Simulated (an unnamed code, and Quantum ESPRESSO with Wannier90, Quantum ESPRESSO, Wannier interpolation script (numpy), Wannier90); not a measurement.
## AgPt: Hall conductivities by two programs

Aim: run one cell of AgPt through two programs and see how far the Hall conductivities agree.

Program: unnamed code, and Quantum ESPRESSO with Wannier90. Level of theory: PBE, plane waves, spinors with spin–orbit coupling; Wannier interpolation. Results are calculated unless marked as measured.

Most raw output is cut from this account.

## 1. Starting point

It takes space group P-6m2 (No. 187, hexagonal). Conventional cell: a = 2.783 Å, b = 2.783 Å, c = 4.795 Å, α = 90.00°, β = 90.00°, γ = 120.00°. Ag has 6 Ag at 2.78 Å and 6 Pt at 2.89 Å nearest. Nearest to Pt lie 6 Pt at 2.78 Å and 6 Ag at 2.89 Å. Farther neighbours are not listed.

The cell is taken from the Materials Project. The cell comes from a database of computed structures and need not be a phase that has been made.

## 2. Self-consistent run, the unnamed code

A spin Hall current needs spin–orbit coupling here, so the states are spinors from the start. The run fixes the density and the energy scale for the windows of the Wannier step. A path through the zone is solved too, as a test for the model.

Contents of input.yaml:

```yaml
crystal:
  lattice:
    - [2.783046805, 0.0, 0.0]
    - [-1.3915234025, 2.4101892331, 0.0]
    - [0.0, 0.0, 4.79510668]
  atoms:
    - { symbol: Ag, position: [0.0, 0.0, 0.5] }
    - { symbol: Pt, position: [0.66666667, 0.33333333, 0.0] }
kpoints:
  mp_grid: { grid: [9, 9, 5] }
  band_path:
    path:
      - [0.0, 0.0, 0.0]
      - [0.5, 0.0, 0.0]
      - [0.3333333333, 0.3333333333, 0.0]
      - [0.0, 0.0, 0.0]
      - [0.0, 0.0, 0.5]
      - [0.5, 0.0, 0.5]
    npoints: 15
scf:
  occupations: { method: fermi_dirac, width: 0.05 }
  n_extra_bands: 17
  max_iter: 120
hamiltonian:
  xc: pbe
magnetization:
  noncollinear: true
  spin_orbit: true
output:
  write_bands: true
  eigenvalues: true
checkpoint:
  write: ck
```

Launch:

```
dft run input.yaml --threads 2 --pin off --max-ram 6144MiB --backend cpu --events-out ev --progress --plain --runs-dir out
```

Wall time 29 s (2 threads of Arm Neoverse N1, shared host); peak memory 0.47 GiB; 57 s of CPU time.

Numbers from this step:

* Fermi energy: 19.89 eV

The run, held to time reversal, converged; its Fermi energy lies at 19.89 eV on this program's zero.

## 3. Wannier functions

The dense sums are done on a tight-binding model made from this coarse mesh. The frozen window covers the Fermi energy, where the model has to be best; the outer window reaches high to give the trial orbitals states to project on.

Trial orbitals: Ag 5s, Ag 5p, Ag 4d, Pt 6s, Pt 6p and Pt 5d (36 spinor functions). The windows are counted from the Fermi energy of the run before: outer to 39.0 eV above it, frozen to 3.0 eV.

input.yaml, the sections that differ from step 2:

```yaml
kpoints:
  mp_grid: { grid: [9, 9, 5] }
checkpoint:
  read: ck
output:
  wannier:
    kmesh: [6, 6, 3]
    projections:
      - { species: Ag, l: s, shell: 5 }
      - { species: Ag, l: p, shell: 5 }
      - { species: Ag, l: d, shell: 4 }
      - { species: Pt, l: s, shell: 6 }
      - { species: Pt, l: p, shell: 6 }
      - { species: Pt, l: d, shell: 5 }
    seedname: w
    disentanglement: { window: [10.98, 58.94], frozen_window: [10.98, 22.89] }
# crystal, scf, hamiltonian, magnetization: as in step 2
```

The job ended after 73 s (2 threads; peak memory 0.89 GiB; 2.3 min of CPU time).

The run wrote the overlaps, projections and energies for the next step.

## 4. Sums over the zone

The spin Berry curvature peaks sharply where spin–orbit coupling splits states near the Fermi energy, so the sum is repeated on finer meshes, and a temperature smooths the occupation step.

A script picks the subspace from the projections, lowers the spread by a short descent, and takes spin and orbital operators from the orthonormalised projections. Pairs of states closer than 0.02 eV are damped in the spin and orbital sums (the key broadening serves the optics alone). Meshes are rounded to multiples of the Wannier mesh, and the results are averaged over the point group, which imposes its zeros and equalities. The tops of the windows are set anew from the energies on the Wannier mesh. 

Contents of berry.in:

```
seed = w
model = projections
fermi_energy = 19.88673
temperature = 300
threads = 2
electrons = 21
meshes = 24 24 12  48 48 24  72 72 36
reduce_mesh = true
outer_window = 10.98 58.10
frozen_window = 10.98 22.89
subspace_iterations = 15
spread_steps = 150
start = atomic
broadening = 0.1
plane = -0.5 -0.0 -0.5  1 0 0  0 0 1
plane_points = 61
node_window = 0.2
node_mesh = 14
bands_file = bands.tsv
path = 0 0 0  0.5 0 0  0.33333333 0.33333333 0  0 0 0  0 0 0.5  0.5 0 0.5
check_window = 1.5
```

Launch:

```
python berry.py berry.in
```

Elapsed: 2.4 min, on 2 threads; peak memory 0.53 GiB.

The model follows the run's bands within 1.5 eV of the Fermi energy to 9.6 meV r.m.s. and 40 meV at worst, inside the 50 and 400 meV that were set as limits.

On the meshes from coarse to fine the spin Hall component z:xy at 300 K reads 1007, 1225 and 1118 (hbar/e) S/cm. The last step changes it by about 10 %.

T = 300 K, mesh [72, 72, 36]. Table of spin Hall conductivity by shift of the Fermi energy, zero at the neutral filling; values in (hbar/e) S/cm:

```tsv
shift of the Fermi energy (eV)	z:xy	x:yz	y:zx
-1.50	-256	-402	297
-1.40	-4	-108	323
-1.35	153	24.7	401
-1.25	603	461	390
-1.20	732	850	249
-1.10	775	1499	-12.4
-1.00	206	770	-4.4
-0.95	-128	303	168
-0.85	-276	518	624
-0.75	181	744	688
-0.70	500	844	676
-0.60	861	1014	641
-0.55	1012	952	623
-0.45	1112	1036	604
-0.35	1320	1098	782
-0.30	1189	1064	870
-0.20	1323	1098	958
-0.10	1038	1049	1073
-0.05	1163	1036	1074
0.00	1118	932	1101
0.05	928	949	1139
0.10	950	959	1120
0.20	940	867	1085
0.30	962	803	1026
0.35	1008	786	998
0.45	873	746	966
0.55	1055	660	849
0.60	847	650	777
0.70	616	532	653
0.75	470	517	630
0.85	264	458	573
0.95	90.6	417	591
1.00	51.2	382	535
1.10	-56.5	317	574
1.20	-66	212	533
1.25	-67.1	217	509
1.35	-132	130	511
1.40	-84.1	106	458
1.50	-109	68.5	443
```

## 5. The state with spin–orbit coupling, Quantum ESPRESSO

The second program starts from the same cell.

Contents of scf.in:

```
&control
  calculation = 'scf', prefix = 'w', outdir = './tmp', pseudo_dir = './pseudo'
/
&system
  ibrav = 0, nat = 2, ntyp = 2
  ecutwfc = 71
  occupations = 'smearing', smearing = 'fd', degauss = 0.003675
  nbnd = 55
  noncolin = .true., lspinorb = .true.
/
&electrons
  conv_thr = 1e-09, mixing_beta = 0.4, mixing_mode = 'plain', electron_maxstep = 100
/
CELL_PARAMETERS angstrom
 2.78304681 0.00000000 0.00000000
 -1.39152340 2.41018923 0.00000000
 0.00000000 0.00000000 4.79510668
ATOMIC_SPECIES
 Ag 1.0 Ag.upf
 Pt 1.0 Pt.upf
ATOMIC_POSITIONS crystal
 Ag 0.00000000 0.00000000 0.50000000
 Pt 0.66666667 0.33333333 0.00000000
K_POINTS automatic
 9 9 5 0 0 0
```

Launch:

```
OMP_NUM_THREADS=1 mpirun -n 2 pw.x -nk 2 -in scf.in > scf.out
```

This step gave:

| Item | Value |
| --- | --- |
| Fermi energy | 20.01 eV |

The run, held to time reversal, converged; its Fermi energy lies at 20.01 eV on this program's zero.

## 6. Non-self-consistent run

This interface needs every point of a uniform mesh, without symmetry, and many empty states for the outer window.

Contents of nscf.in:

```
&control
  calculation = 'nscf', prefix = 'w', outdir = './tmp', pseudo_dir = './pseudo', verbosity = 'low'
/
&system
  ibrav = 0, nat = 2, ntyp = 2
  ecutwfc = 71
  occupations = 'smearing', smearing = 'fd', degauss = 0.003675
  nbnd = 90
  noncolin = .true., lspinorb = .true.
  nosym = .true., noinv = .true.
/
&electrons
  conv_thr = 1e-09, mixing_beta = 0.4, mixing_mode = 'plain', electron_maxstep = 100, diago_full_acc = .true.
/
CELL_PARAMETERS angstrom
 2.78304681 0.00000000 0.00000000
 -1.39152340 2.41018923 0.00000000
 0.00000000 0.00000000 4.79510668
ATOMIC_SPECIES
 Ag 1.0 Ag.upf
 Pt 1.0 Pt.upf
ATOMIC_POSITIONS crystal
 Ag 0.00000000 0.00000000 0.50000000
 Pt 0.66666667 0.33333333 0.00000000
K_POINTS crystal
108
 0.0000000000 0.0000000000 0.0000000000 0.00925926
 0.0000000000 0.0000000000 0.3333333333 0.00925926
 0.0000000000 0.0000000000 0.6666666667 0.00925926
 ... (the rest of the uniform mesh)
```

Launch:

```
OMP_NUM_THREADS=1 mpirun -n 2 pw.x -nk 2 -in nscf.in > nscf.out
```

## 7. Overlaps, projections and spin matrices

Overlaps between neighbouring points give spreads and the position operator; the spin matrices serve the spin current.

Contents of pw2wan.in:

```
&inputpp
  outdir = './tmp', prefix = 'w', seedname = 'w'
  write_mmn = .true., write_amn = .true., write_spn = .true., spn_formatted = .true.
/
```

Launch:

```
OMP_NUM_THREADS=1 mpirun -n 2 pw2wannier90.x -in pw2wan.in > pw2wannier90.out
```

## 8. Wannier90

Wannier90 first disentangles the subspace, then fixes the gauge.

Contents of w.win:

```
num_wann = 36
num_bands = 74
exclude_bands = 1-16
dis_win_max = 60.57
dis_froz_max = 23.01
dis_num_iter = 200
dis_conv_tol = 1e-7
dis_mix_ratio = 0.8
num_iter = 200
conv_tol = 1e-6
conv_window = 4
num_print_cycles = 50
guiding_centres = true
spinors = true
spn_formatted = true
write_u_matrices = true
begin projections
f=0.000000,0.000000,0.500000:s;p;d
f=0.666667,0.333333,0.000000:s;p;d
end projections
begin unit_cell_cart
ang
 2.78304681 0.00000000 0.00000000
 -1.39152340 2.41018923 0.00000000
 0.00000000 0.00000000 4.79510668
end unit_cell_cart
begin atoms_frac
Ag 0.00000000 0.00000000 0.50000000
Pt 0.66666667 0.33333333 0.00000000
end atoms_frac
mp_grid = 6 6 3
begin kpoints
 0.0000000000 0.0000000000 0.0000000000
 0.0000000000 0.0000000000 0.3333333333
 0.0000000000 0.0000000000 0.6666666667
 ... (the rest of the uniform mesh)
end kpoints
```

Launch:

```
OMP_NUM_THREADS=1 mpirun -n 2 wannier90.x w > wannier90.out
```

Wannier90's subspace iteration was stopped at its cap, which is common practice; the check of the interpolation is the first test of the model.

This step gave:

- gauge-invariant spread: 26.89 Å²
- diagonal spread: 0.009047 Å²
- off-diagonal spread: 7.470 Å²
- total spread: 34.37 Å²

Interpolated by postw90 (geninterp) along a path through the zone, the model misses the run's bands near the Fermi energy by 16 meV r.m.s. (68 meV at most).

## 9. Sums over the zone

The same sums are made on Wannier90's model.

A script takes Wannier90's subspace and gauge as they are, with no iterations of its own, and reads the exact spin matrices. Pairs of states closer than 0.02 eV are damped in the spin and orbital sums (the key broadening serves the optics alone). Meshes are rounded to multiples of the Wannier mesh, and the results are averaged over the point group, which imposes its zeros and equalities. The key l_leaves_out drops the listed p shells from the orbital operator. 

Contents of berry.in:

```
seed = w
model = wannier90
reduce_mesh = true
fermi_energy = 20.01281
temperature = 300
threads = 2
electrons = 21
meshes = 24 24 12  48 48 24  72 72 36
outer_window = 11.05 60.57
frozen_window = 11.05 23.01
l_leaves_out = 2 5  # p shells of the metals
broadening = 0.1
plane = -0.5 -0.5 -0.0  1 0 0  0 1 0
plane_points = 61
node_window = 0.2
node_mesh = 14
```

Launch:

```
python berry.py berry.in
```

The job ended after 1.7 min (2 threads; peak memory 0.49 GiB; 3 min of CPU time).

The model follows the run's bands within 1.5 eV of the Fermi energy to 16 meV r.m.s. and 68 meV at worst, inside the 50 and 400 meV that were set as limits.

On the meshes from coarse to fine the spin Hall component z:xy at 300 K reads 1000, 1209 and 1103 (hbar/e) S/cm. The last step changes it by about 10 %.

## 10. The two chains compared

Potentials: PAW in the unnamed code, norm-conserving in Quantum ESPRESSO. Cutoffs 420 and 966 eV, self-consistent meshes 9×9×5 and 9×9×5, smearing 0.05 and 0.05 eV.

```tsv
quantity	unnamed code	Quantum ESPRESSO
spin Hall conductivity ((hbar/e) S/cm)	1118	1103
miss along the path near the Fermi energy, r.m.s. (eV)	0.009566	0.0155
```

The runs together, line x:yz. Table of spin Hall conductivity, x:yz by shift of the Fermi energy, zero at the neutral filling; values in (hbar/e) S/cm:

```tsv
shift of the Fermi energy (eV)	unnamed code	Quantum ESPRESSO
-1.50	-402	-380
-1.35	24.7	53.4
-1.20	850	878
-1.05	1283	1321
-0.95	303	362
-0.80	613	615
-0.65	941	946
-0.50	908	921
-0.35	1098	1100
-0.20	1098	1089
-0.05	1036	1002
0.00	932	920
0.05	949	931
0.20	867	870
0.35	786	804
0.50	700	725
0.65	590	606
0.80	489	490
0.95	417	400
1.05	333	314
1.20	212	210
1.35	130	142
1.50	68.5	97.7
```

## 11. Size in conductance quanta

The volume an atom is 16.08 Å³, and its cube root, d = 2.52 Å, serves as a length scale. One conductance quantum over that length gives (e²/h)/d = 3.874×10⁻⁵ S / 2.52×10⁻⁸ cm = 1537 S/cm. The computed 1103 (ħ/e) × S/cm is 0.72 of that. For a sample with a resistivity of 50 μΩ cm (σ = 2×10⁴ S/cm, a value assumed for the example) the spin Hall angle, θ = (2e/ħ) σ_s/σ, would be 2 × 1103/20000 = 11 %; authors who leave out the factor 2 quote half of that.

## 12. Results

```yaml
spin_hall_conductivity_dft: 1118 (hbar/e) S/cm
spin_hall_conductivity_quantum_espresso: 1103 (hbar/e) S/cm
```

What this shows: The spin Hall conductivities, 1118 and 1103, differ by 1.3 % of the larger, which lies inside the last mesh step of the sums (107), so no difference between the programs is shown. Along the transition series the intrinsic spin Hall conductivity tends to be negative up to about seven s and d electrons an atom and positive beyond, following the sign of L·S. This crystal has 10, and its sign follows the trend. Over the scan the two curves (x:yz) lie furthest apart at a shift of -0.90 eV (305 against 369), which is 4.3 % of the larger curve's peak. Both models are summed by one script on like meshes, so this tests the states and the Wannier functions, not the sum. The spin operators differ too: projected for the unnamed code, exact for Quantum ESPRESSO. postw90, at 0 K, on coarse meshes and at the typed Fermi energy, gives a spin Hall component z:xy of 369 on 18×18×9; sums at 0 K on such meshes scatter, so these are rough checks. Only the intrinsic part is computed; wherever there are carriers, scattering adds side-jump and skew parts of either sign. The cell comes from a database of computed structures and need not be a phase that has been made.

[Logs and program files are shortened in this print: banners, set-up blocks, solver, clock and traceback lines can be left out without a mark of their own.]

[Logs are printed without paths, hosts, clocks, repeated set-up lines and the standing remarks that a program may print on its own settings, such as how far it seeks lower states.]

[Hosts, paths, dates, database ids (printed as entryN), source tags and the programs' standing remarks are cut or masked in the printed files.]

[Where a cell is said to come from a database of computed structures, the database is the Materials Project.]

[Lattice constants of own cells that a recipe calls measured were typed without a cited source.]

[This study's Quantum ESPRESSO runs used version 7.5.]
